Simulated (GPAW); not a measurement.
Entries from a set of simulations; values are calculated unless marked as measured.

```cif
data_baalsih
_symmetry_space_group_name_H-M 'P3m1'
_symmetry_Int_Tables_number 156
_cell_length_a 4.3342
_cell_length_b 4.3342
_cell_length_c 5.2626
_cell_angle_alpha 90.000
_cell_angle_beta 90.000
_cell_angle_gamma 120.000
_cell_volume 85.62
loop_
_atom_site_label
_atom_site_type_symbol
_atom_site_symmetry_multiplicity
_atom_site_Wyckoff_symbol
_atom_site_fract_x
_atom_site_fract_y
_atom_site_fract_z
_atom_site_occupancy
Ba1 Ba 1 a 0.00000 0.00000 0.00044 1
Al1 Al 1 c 0.66667 0.33333 0.46525 1
Si1 Si 1 b 0.33333 0.66667 0.54231 1
H1 H 1 c 0.66667 0.33333 0.13491 1
_calc_subject 'A GW chain in GPAW: BaAlSiH (P3m1)'
_calc_method 'DFT, LDA, plane waves, PAW (and 1 further level or step)'
_calc_program 'GPAW 26.7.0'
_calc_settings_of_one_run 'cutoff 600 eV, GPAW PAW setups 1.2.1 data release, 3×3×2 k-mesh, nbands 149'
_calc_cost '3 runs, 57 s in all on 4 MPI ranks of Arm Neoverse V1, shared host (the runs of this entry)'
_calc_notes 'The cell and positions are those that the Materials Project relaxed with its own functionals (PBE, PBE+U or r2SCAN), kept fixed. Limits: no spin-orbit coupling. Only 3 of the mesh’s irreducible points were corrected, so a valley elsewhere could overtake. Bands and cutoff are finite, so the gap is not at the basis limit. The miss can reach some tenths of an eV and take either sign; the mesh is an error of its own. The 3×3×2 mesh is coarse for this cell, which bears on the long-range parts of exchange and screening.'
_calc_lda_gap '0.69 eV, indirect'
_calc_g0w0_gap_on_the_mesh '1.50 eV'
_calc_g0w0_gap_over_the_zone_rigid_shift '1.13 eV'
_calc_gw_settings '3×3×2 mesh, 139 bands, screening to 80 eV, Godby-Needs plasmon pole'
_calc_known_limits 'not at the basis limit; no spin-orbit coupling; coarse k mesh'
```

[Paths, hosts, dates, memory and timing lines, banners, echoed tables and standing remarks are left out of the program output.]

[Logs are printed without paths, hosts, clocks, repeated set-up lines and the standing remarks that a program may print on its own settings, such as how far it seeks lower states.]

[Runs of the session that timed out or met a known fault of the program may be left out.]

[Hosts, paths, dates, database ids (printed as entryN), source tags and the programs' standing remarks are cut or masked in the printed files.]
